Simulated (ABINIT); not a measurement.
Two runs on Ga2O3 (R-3c).

```
Ga O
1.0
     2.49870    1.44262    4.48355
    -2.49870    1.44262    4.48355
     0.00000   -2.88525    4.48355
Ga O
4 6
Direct
  0.85559 0.85559 0.85559
  0.64441 0.64441 0.64441
  0.14441 0.14441 0.14441
  0.35559 0.35559 0.35559
  0.75000 0.44683 0.05317
  0.44683 0.05317 0.75000
  0.05317 0.75000 0.44683
  0.25000 0.55317 0.94683
  0.94683 0.25000 0.55317
  0.55317 0.94683 0.25000
```

The cell and positions are those that the Materials Project relaxed with its own functionals (PBE, PBE+U or r2SCAN), kept fixed. This is not the form that Ga2O3 usually takes at ambient conditions.

The first (ABINIT, G0W0 on LDA, norm-conserving files, 2×2×2 mesh, 211 bands, screening to 106.1 eV, Godby-Needs plasmon pole) moved the gap on the mesh from 2.88 eV to 4.61 eV.

Q: What gap does the second give (ABINIT, G0W0 on LDA, norm-conserving files, 2×2×2 mesh, 211 bands, screening to 106.1 eV, contour deformation)?

4.56 eV, that is −0.05 eV from the first. These two treatments agree here; that need not hold for other pole counts or grids.

A denser mesh or path gives a starting gap of 2.74 eV: the GW mesh misses a band edge, so its gaps are not the fundamental one.

The 2×2×2 mesh is coarse for this cell, which bears on the long-range parts of exchange and screening.

Wall times in the study that this comes from, which may hold more runs than are used here (ABINIT, LDA, Ga2O3, 10 atoms, cutoff 45 Ha), all on 4 MPI ranks of Arm Neoverse V1, shared host:

| run | k-mesh | bands | screening cutoff | frequencies | wall time |
| --- | --- | --- | --- | --- | --- |
| SCF | 4×4×4 | – | – | – | 2.5 min |
| states at fixed density | 2×2×2 | 231 | – | – | 1.9 min |
| screening | 2×2×2 | 211 | 3.9 Ha | plasmon pole | 2.5 min |
| G0W0 self-energy | 2×2×2 | 211 | 3.9 Ha | plasmon pole | 1.8 min |
| screening | 2×2×2 | 211 | 3.9 Ha | – | 2.6 min |
| G0W0 self-energy | 2×2×2 | 211 | 3.9 Ha | contour deformation | 76 s |

Each time is that of one step. Some steps read the files of earlier runs, which need not all be listed here.

[Paths, hosts, dates, memory and timing lines, banners, echoed tables and standing remarks are left out of the program output.]

[Logs are printed without paths, hosts, clocks, repeated set-up lines and the standing remarks that a program may print on its own settings, such as how far it seeks lower states.]

[Runs of the session that timed out or met a known fault of the program may be left out.]

[Hosts, paths, dates, database ids (printed as entryN), source tags and the programs' standing remarks are cut or masked in the printed files.]

[G0W0 gaps are taken among the corrected bands and points alone; a level outside them can change the order at an edge.]

[Where the unnamed code stands beside ABINIT at settings called matched, ABINIT's density can come from a denser mesh and the files from another edition; pairs whose starting gaps differed by over 0.03 eV were left out, so agreement reads better than it is.]
